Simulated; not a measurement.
## Cost against accuracy in the optics of Ga2SO (model structure)

Settings are changed, step by step, from a base run on Ga2SO (model structure). The cell was made here by substitution or stacking, whether or not such a phase is known.

Calculated with an electronic-structure code; DFT, PBE, plane-wave PAW, default files, scalar-relativistic, independent-particle optical response without local fields.

Report form: the programs' logs are mostly left out.

## 1. Starting point

The cell holds 4 atoms: 2 Ga, 1 S and 1 O. Its edges and angles: a = 3.325 Å, b = 3.325 Å, c = 32.229 Å, α = 90.0°, β = 90.0°, γ = 60.0°. The S of the upper face replaced by O in a single layer of GaS. Vacuum lies along c. The height across the vacuum is the one that the program set for its solve, not the one typed.

## 2. Relaxation

The structure was built or cut out here, so it is relaxed before any spectrum is computed.

This step: DFT, PBE, plane-wave PAW, default files, scalar-relativistic, relaxation.

input.yaml reads:

```yaml
crystal:
  lattice:
    - [3.32504061, 0.0, 0.0]
    - [1.66252031, 2.87956963, 0.0]
    - [0.0, 0.0, 20.56739631]
  atoms:
    - { symbol: Ga, position: [0.66666667, 0.66666667, 0.55464821] }
    - { symbol: Ga, position: [0.66666667, 0.66666667, 0.44535179] }
    - { symbol: S, position: [0.33333333, 0.33333333, 0.39754954] }
    - { symbol: O, position: [0.0, 0.0, 0.60245046] }
  periodic: [true, true, false]
kpoints:
  mp_grid: { grid: [9, 9, 1] }
scf:
  occupations: { method: fermi_dirac, width: 0.05 }
hamiltonian:
  xc: pbe
  pseudopotentials: { kind: paw }
output:
  forces: true
  stress: true
relax:
  f_tol: 0.02
  max_steps: 50
  cell: {}
```

Command:

```console
> dft run input.yaml --threads 4 --pin off --max-ram 8192MiB --backend cpu --events-out ev --progress --plain --runs-dir out
```

It took 16 s on 4 threads of AMD EPYC 7R13 (Zen 3), shared host; peak memory 0.65 GiB.

With the open boundary the program solves in a cell lengthened to 32.2 Å along the normal; volumes below are of that cell.

The steps of the relaxation:

```csv
step,energy less that of the first step (eV),largest force component (eV/Å),volume (Å³)
1,0.0000,5.2319,308.58
2,-1.1200,1.0137,321.70
3,-1.1851,0.2376,317.50
4,-1.1880,0.0504,317.50
5,-1.1881,0.0035,317.69
6*,-1.1912,0.0036,317.69
7,-1.1912,0.0006,318.01
8*,-1.1913,0.0006,318.01
```

Relaxation steps marked * repeat the geometry before them on a plane-wave basis chosen anew for their cell, so energy and pressure can jump there.

The run keeps the 6 symmetry operations that it works with, so distortions that break them were not tested.

| cell as run | before | after | change |
| --- | --- | --- | --- |
| a (Å) | 3.325 | 3.375 | +1.5 % |
| b (Å) | 3.325 | 3.375 | +1.5 % |

The atoms that moved most (Å, along periodic axes as changes of fractional coordinates times the final cell, across vacuum about the mean position):

| atom | dx | dy | dz | length |
| --- | --- | --- | --- | --- |
| Ga1 | 0.000 | 0.000 | 0.276 | 0.276 |
| S3 | 0.000 | 0.000 | -0.176 | 0.176 |
| O4 | 0.000 | 0.000 | -0.141 | 0.141 |
| Ga2 | 0.000 | 0.000 | 0.041 | 0.041 |

The relaxed structure:

```cif
data_structure
_symmetry_space_group_name_H-M 'P 1'
_symmetry_Int_Tables_number 1
_cell_length_a 3.3755
_cell_length_b 3.3755
_cell_length_c 32.2286
_cell_angle_alpha 90.000
_cell_angle_beta 90.000
_cell_angle_gamma 60.000
_cell_volume 318.01
loop_
_atom_site_label
_atom_site_type_symbol
_atom_site_fract_x
_atom_site_fract_y
_atom_site_fract_z
_atom_site_occupancy
Ga1 Ga 0.66667 0.66667 0.36253 1
Ga2 Ga 0.66667 0.66667 0.28547 1
S3 S 0.33333 0.33333 0.24824 1
O4 O 0.00000 0.00000 0.38010 1
```

The relaxation ends with a largest force component of 5.7e-4 eV/Å.

## 3. Spectrum

The spectrum is a sum over vertical transitions between filled and empty bands at the fixed density, so many empty bands are needed.

This step: DFT, PBE, plane-wave PAW, default files, scalar-relativistic, independent-particle optical response without local fields.

input.yaml reads:

```yaml
crystal:
  lattice:
    - [3.3754525821, -2.9e-09, 0.0]
    - [1.6877262936, 2.9232276839, 0.0]
    - [0.0, 0.0, 32.2285568518]
  atoms:
    - { symbol: Ga, position: [0.6666666667, 0.6666666667, 0.3625294122] }
    - { symbol: Ga, position: [0.6666666667, 0.6666666667, 0.2854713962] }
    - { symbol: S, position: [0.3333333333, 0.3333333333, 0.2482432811] }
    - { symbol: O, position: [0.0, 0.0, 0.3801020035] }
  periodic: [true, true, false]
kpoints:
  mp_grid: { grid: [9, 9, 1] }
scf:
  occupations: { method: fixed }
hamiltonian:
  xc: pbe
  pseudopotentials: { kind: paw }
output:
  optics:
    e_range: [0, 10]
    de: 0.05
    sigma: 0.1
    nscf_kmesh: { grid: [18, 18, 1] }
    bands: { spectra_wanted_up_to: 10 }
```

Wall time 44 s (4 threads); peak memory 1.3 GiB.

Numbers from this step:

| Property | Result |
| --- | --- |
| static polarisability along x | 3.503 Å |
| onset (0.5 % absorbance, or the direct gap if higher) | 2.291 eV |
| strongest absorbance peak | 6.190 eV |
| peak absorbance | 25.87 % |
| least direct gap on the mesh | 1.378 eV |
| bands summed | 45 |
| spectra valid up to | 14.38 eV |
| program's estimate of the k-sum error in Im epsilon | 0.11 % |
| electrons in the f-sum | 13.67 |

The absorbance of the free sheet, E ∥ x or y has structure finer than the step of the table below, so its rows give means over 0.25 eV, whole bins alone (the curve runs from 0 to 10 eV). Peaks (eV: height): 4.200: 14.1, 6.200: 25.8.

Absorbance of the free sheet, E ∥ x or y against photon energy; means over each step:

photon energy (eV), absorbance of the free sheet, E ∥ x or y (%) and a bar:
```
     1.00        0.0 
     1.25        0.1 
     1.50        0.4 
     1.75        0.3 
     2.00        0.2 
     2.25        0.5 #
     2.50        1.9 ##
     2.75        1.8 ##
     3.00        2.5 ###
     3.25        5.9 ########
     3.50        5.9 ########
     3.75        5.5 #######
     4.00        8.4 ###########
     4.25       11.8 ###############
     4.50        6.3 ########
     4.75        5.7 #######
     5.00       10.0 #############
     5.25       16.3 #####################
     5.50       18.7 ########################
     5.75       19.7 #########################
     6.00       22.5 #############################
     6.25       23.5 ##############################
     6.50       17.4 ######################
     6.75       15.9 ####################
     7.00       17.2 ######################
     7.25       16.5 #####################
     7.50       14.8 ###################
     7.75       14.3 ##################
     8.00       11.5 ###############
     8.25       10.3 #############
     8.50       10.3 #############
     8.75        9.4 ############
     9.00       10.2 #############
     9.25        9.8 #############
     9.50        9.6 ############
     9.75        8.9 ###########
```

## 4. Spin-orbit coupling

Spin-orbit coupling splits p, d and f bands, most on heavy atoms, and doubles the states to solve for.

This step: DFT, PBE, plane-wave PAW, default files, with spin-orbit coupling, independent-particle optical response without local fields.

input.yaml, as its differences from that of step 3:

```diff
@@ -17,3 +17,6 @@
   xc: pbe
-  pseudopotentials: { kind: paw }
+  pseudopotentials: { kind: paw_fr }
+magnetization:
+  noncollinear: true
+  spin_orbit: true
 output:
```

The job ended after 4.5 min (4 threads; peak memory 3 GiB; 16 min of CPU time).

Read-outs, printed or worked out from the files:

- static polarisability along x: 3.504 Å
- onset (0.5 % absorbance, or the direct gap if higher): 2.286 eV
- peak absorbance: 25.85 %
- least direct gap on the mesh: 1.342 eV
- bands summed: 89
- spectra valid up to: 14.36 eV
- program's estimate of the k-sum error in Im epsilon: 0.13 %
- electrons in the f-sum: 13.64

The absorbance of the free sheet has structure finer than the step of the table below, so its rows give means over 0.25 eV, whole bins alone (the curve runs from 0 to 10 eV). Peaks (eV: height): base run 4.200: 14.1, 6.200: 25.8; spin-orbit coupling 4.200: 14.1, 6.200: 25.8.

The runs together. Absorbance of the free sheet against photon energy; means over each step:

```
photon energy (eV)  base run (%)  spin-orbit coupling (%)
              1.00             0                   5.2e-5
              1.25        0.0615                   0.0676
              1.50         0.391                    0.384
              1.75         0.302                    0.305
              2.00         0.214                    0.218
              2.25         0.491                    0.506
              2.50          1.92                     1.91
              2.75          1.78                     1.78
              3.00          2.47                     2.48
              3.25          5.90                     5.91
              3.50          5.94                     5.93
              3.75          5.47                     5.46
              4.00          8.39                     8.38
              4.25          11.8                     11.8
              4.50          6.30                     6.32
              4.75          5.75                     5.77
              5.00          10.0                     10.0
              5.25          16.3                     16.3
              5.50          18.7                     18.8
              5.75          19.7                     19.6
              6.00          22.5                     22.5
              6.25          23.5                     23.5
              6.50          17.4                     17.5
              6.75          15.9                     15.8
              7.00          17.2                     17.0
              7.25          16.5                     16.6
              7.50          14.8                     14.8
              7.75          14.3                     14.3
              8.00          11.5                     11.5
              8.25          10.3                     10.3
              8.50          10.3                     10.3
              8.75          9.39                     9.43
              9.00          10.2                     10.1
              9.25          9.81                     9.84
              9.50          9.65                     9.64
              9.75          8.91                     8.91
```

The static polarisability stays at 3.50 Å, the least direct gap goes from 1.38 to 1.34 eV, the onset stays at 2.29 eV and the strongest peak stays at 6.19 eV, at 6.2 times the base run's time.

## 5. One more variant

In this try the input is made faulty on purpose, to show what that does.

This step: DFT, PBE, plane-wave PAW, default files, scalar-relativistic, independent-particle optical response without local fields.

input.yaml, as its differences from that of step 4:

```diff
@@ -15,8 +15,7 @@
   occupations: { method: fixed }
+  max_iter: 2
+  convergence: { accept_max_iter: true }
 hamiltonian:
   xc: pbe
-  pseudopotentials: { kind: paw_fr }
-magnetization:
-  noncollinear: true
-  spin_orbit: true
+  pseudopotentials: { kind: paw }
 output:
```

Run time: 34 s. Hardware: 4 threads; peak memory 1.2 GiB.

The fault put into the input: a ground state stopped after two or three iterations (scf.convergence = {"accept_max_iter": true}).

The base run's input doesn't have this fault.

## 6. Sum at the mesh points, 16×16×1

Without k·p interpolation the sum runs over the mesh points alone, as most programs do it; it is cheaper and noisier.

input.yaml, as its differences from that of step 5:

```diff
@@ -15,4 +15,2 @@
   occupations: { method: fixed }
-  max_iter: 2
-  convergence: { accept_max_iter: true }
 hamiltonian:
@@ -25,3 +23,4 @@
     sigma: 0.1
-    nscf_kmesh: { grid: [18, 18, 1] }
+    nscf_kmesh: { grid: [16, 16, 1] }
+    kdotp_interpolation: "off"
     bands: { spectra_wanted_up_to: 10 }
```

The job ended after 17 s (4 threads; peak memory 0.95 GiB; 65 s of CPU time).

This step gave:

- least direct gap on the mesh: 1.378 eV
- bands summed: 45
- spectra valid up to: 14.48 eV
- electrons in the f-sum: 13.67

The sum runs over mesh points 0.13 Å⁻¹ apart with no interpolation, so peaks are partly noise of the mesh and static values carry its error.

The absorbance of the free sheet has structure finer than the step of the table below, so its rows give means over 0.5 eV, whole bins alone (the curve runs from 0 to 10 eV). Peaks (eV: height): base run 4.20: 14.1, 6.20: 25.8; sum at the mesh points, 16×16×1 4.20: 13.0, 5.50: 20.7, 5.80: 22.9, 6.25: 29.1, 7.25: 22.2, 7.65: 18.1, 8.15: 14.7.

The runs together. The absorbance of the free sheet by photon energy; means over each step:

```
photon energy (eV)  base run (%)  sum at the mesh points, 16×16×1 (%)
               0.5             0                                    0
               1.0       0.00122                              0.00403
               1.5         0.309                                0.305
               2.0         0.227                                0.271
               2.5          1.60                                 1.57
               3.0          3.03                                 2.97
               3.5          5.92                                 6.16
               4.0          8.92                                 8.49
               4.5          7.06                                 7.48
               5.0          10.2                                 9.87
               5.5          18.4                                 18.8
               6.0          22.9                                 21.5
               6.5          18.1                                 19.0
               7.0          17.0                                 15.7
               7.5          15.0                                 16.0
               8.0          11.9                                 11.5
               8.5          9.95                                 9.51
               9.0          9.99                                 9.86
               9.5          9.45                                 9.53
```

The static polarisability stays at 3.50 Å and the least direct gap stays at 1.38 eV, in 39 % of the base run's time.

## 7. Biaxial strain, x -4.0 %, y -4.0 %

Deforming the cell changes overlaps and with them gaps and oscillator strengths.

input.yaml, as its differences from that of step 6:

```diff
@@ -2,4 +2,4 @@
   lattice:
-    - [3.3754525821, -2.9e-09, 0.0]
-    - [1.6877262936, 2.9232276839, 0.0]
+    - [3.2404344788, -2.8e-09, 0.0]
+    - [1.6202172418, 2.8062985766, 0.0]
     - [0.0, 0.0, 32.2285568518]
@@ -23,4 +23,3 @@
     sigma: 0.1
-    nscf_kmesh: { grid: [16, 16, 1] }
-    kdotp_interpolation: "off"
+    nscf_kmesh: { grid: [18, 18, 1] }
     bands: { spectra_wanted_up_to: 10 }
```

It took 34 s on 4 threads; peak memory 1.2 GiB.

Numbers from this step:

* static polarisability along x: 3.470 Å
* onset (0.5 % absorbance, or the direct gap if higher): 2.626 eV
* strongest absorbance peak: 5.959 eV
* peak absorbance: 24.34 %
* least direct gap on the mesh: 1.050 eV
* bands summed: 46
* spectra valid up to: 15.07 eV
* program's estimate of the k-sum error in Im epsilon: 0.14 %
* electrons in the f-sum: 13.94

The atoms keep their fractional positions in the strained cell; they aren't relaxed.

The absorbance of the free sheet has structure finer than the step of the table below, so its rows give means over 0.25 eV, whole bins alone (the curve runs from 0 to 10 eV). Peaks (eV: height): base run 4.200: 14.1, 6.200: 25.8; biaxial strain, x -4.0 %, y -4.0 % 4.100: 14.8, 5.950: 24.3, 6.850: 20.6.

The runs together. The absorbance of the free sheet by photon energy; means over each step:

```csv
photon energy (eV),base run (%),"biaxial strain, x -4.0 %, y -4.0 % (%)"
0.75,0,3.5e-4
1.00,0,0.0958
1.25,0.0615,0.213
1.50,0.391,0.133
1.75,0.302,0.0956
2.00,0.214,0.0792
2.25,0.491,0.0737
2.50,1.92,0.162
2.75,1.78,1.08
3.00,2.47,1.20
3.25,5.90,2.54
3.50,5.94,9.52
3.75,5.47,8.93
4.00,8.39,12.2
4.25,11.8,8.38
4.50,6.30,3.98
4.75,5.75,6.88
5.00,10.0,9.73
5.25,16.3,10.2
5.50,18.7,15.0
5.75,19.7,17.5
6.00,22.5,23.8
6.25,23.5,21.7
6.50,17.4,17.4
6.75,15.9,19.2
7.00,17.2,20.3
7.25,16.5,18.3
7.50,14.8,15.8
7.75,14.3,15.4
8.00,11.5,16.1
8.25,10.3,14.0
8.50,10.3,12.6
8.75,9.39,12.2
9.00,10.2,12.0
9.25,9.81,11.4
9.50,9.65,9.15
9.75,8.91,8.65
```

The static polarisability goes from 3.50 to 3.47 Å, the least direct gap goes from 1.38 to 1.05 eV, the onset goes from 2.29 to 2.63 eV and the strongest peak goes from 6.19 to 5.96 eV, in 76 % of the base run's time.

## 8. Coarser mesh, 6×6×1

A change of the response mesh tests the sum over the zone.

input.yaml, as its differences from that of step 7:

```diff
@@ -2,4 +2,4 @@
   lattice:
-    - [3.2404344788, -2.8e-09, 0.0]
-    - [1.6202172418, 2.8062985766, 0.0]
+    - [3.3754525821, -2.9e-09, 0.0]
+    - [1.6877262936, 2.9232276839, 0.0]
     - [0.0, 0.0, 32.2285568518]
@@ -23,3 +23,3 @@
     sigma: 0.1
-    nscf_kmesh: { grid: [18, 18, 1] }
+    nscf_kmesh: { grid: [6, 6, 1] }
     bands: { spectra_wanted_up_to: 10 }
```

The job ended after 11 s (4 threads; peak memory 0.9 GiB; 41 s of CPU time).

This step gave:

| Item | Value |
| --- | --- |
| static polarisability along x | 3.502 Å |
| onset (0.5 % absorbance, or the direct gap if higher) | 2.291 eV |
| strongest absorbance peak | 6.190 eV |
| peak absorbance | 25.86 % |
| least direct gap on the mesh | 1.378 eV |
| bands summed | 45 |
| spectra valid up to | 14.39 eV |
| program's estimate of the k-sum error in Im epsilon | 0.27 % |
| electrons in the f-sum | 13.68 |

The absorbance of the free sheet has structure finer than the step of the table below, so its rows give means over 0.25 eV, whole bins alone (the curve runs from 0 to 10 eV). Peaks (eV: height): base run 4.200: 14.1, 6.200: 25.8; coarser mesh, 6×6×1 4.200: 14.1, 6.200: 25.8.

The runs together. Table of absorbance of the free sheet by photon energy; means over each step:

```csv
photon energy (eV),base run (%),"coarser mesh, 6×6×1 (%)"
1.00,0,0
1.25,0.0615,0.0613
1.50,0.391,0.391
1.75,0.302,0.302
2.00,0.214,0.215
2.25,0.491,0.491
2.50,1.92,1.92
2.75,1.78,1.78
3.00,2.47,2.47
3.25,5.90,5.89
3.50,5.94,5.94
3.75,5.47,5.46
4.00,8.39,8.36
4.25,11.8,11.8
4.50,6.30,6.30
4.75,5.75,5.74
5.00,10.0,10.0
5.25,16.3,16.3
5.50,18.7,18.7
5.75,19.7,19.6
6.00,22.5,22.5
6.25,23.5,23.5
6.50,17.4,17.4
6.75,15.9,15.9
7.00,17.2,17.2
7.25,16.5,16.6
7.50,14.8,14.8
7.75,14.3,14.3
8.00,11.5,11.5
8.25,10.3,10.3
8.50,10.3,10.3
8.75,9.39,9.39
9.00,10.2,10.2
9.25,9.81,9.81
9.50,9.65,9.63
9.75,8.91,8.90
```

The static polarisability stays at 3.50 Å, the least direct gap stays at 1.38 eV, the onset stays at 2.29 eV and the strongest peak stays at 6.19 eV, in 25 % of the base run's time.

## 9. The ladder

Missteps, static runs and runs along another axis are left out of this table.

Times are for 4 threads of AMD EPYC 7R13 (Zen 3), shared host. The runs compared:

```
no.                                                run  least direct gap on the mesh (eV)  static polarisability along x (Å)     time  memory (GiB)
  1                                           spectrum                              1.378                              3.503     44 s           1.3
  2                                spin-orbit coupling                              1.342                              3.504  4.5 min           3.0
  3  sum at the mesh points, 16×16×1 (k not converged)                              1.378                              3.504     17 s          0.95
  4                 biaxial strain, x -4.0 %, y -4.0 %                              1.050                              3.470     34 s           1.2
  5                                coarser mesh, 6×6×1                              1.378                              3.502     11 s          0.90
```

## 10. Summary of results

| Item | Value |
| --- | --- |
| static polarisability along x | 3.50 Å |
| onset (0.5 % absorbance, or the direct gap if higher) | 2.29 eV |
| strongest absorbance peak | 6.19 eV |
| peak absorbance | 25.9 % |

What this shows: The static polarisability changes by under 1 % in “biaxial strain, x -4.0 %, y -4.0 %”, “sum at the mesh points, 16×16×1”, “spin-orbit coupling” and “coarser mesh, 6×6×1”. The absorbance passes 0.5 % only at 2.29 eV, 0.91 eV above the least direct gap: the lowest transitions are weak or forbidden for this polarisation, or few states take part. Across the runs of step 9 the least direct gap on the mesh runs from 1.05 eV (biaxial strain, x -4.0 %, y -4.0 %) to 1.38 eV (spectrum), while the wall time spans a factor of 24. Excitons and phonon-assisted transitions are missing, and so are local fields; PBE gaps are as a rule too small, which pulls the onset down and the polarisability up. In the base run ε includes the program's bounded estimate of what the bands above those summed add. In the base run the cell is 32.2 Å high, and the in-plane polarisability is (ε − 1) times that height over 4π; a run in another cell uses its own height.

[Logs are printed without paths, hosts, clocks, repeated set-up lines and the standing remarks that a program may print on its own settings, such as how far it seeks lower states.]

[Hosts, paths, dates, database ids (printed as entryN), source tags and the programs' standing remarks are cut or masked in the printed files.]
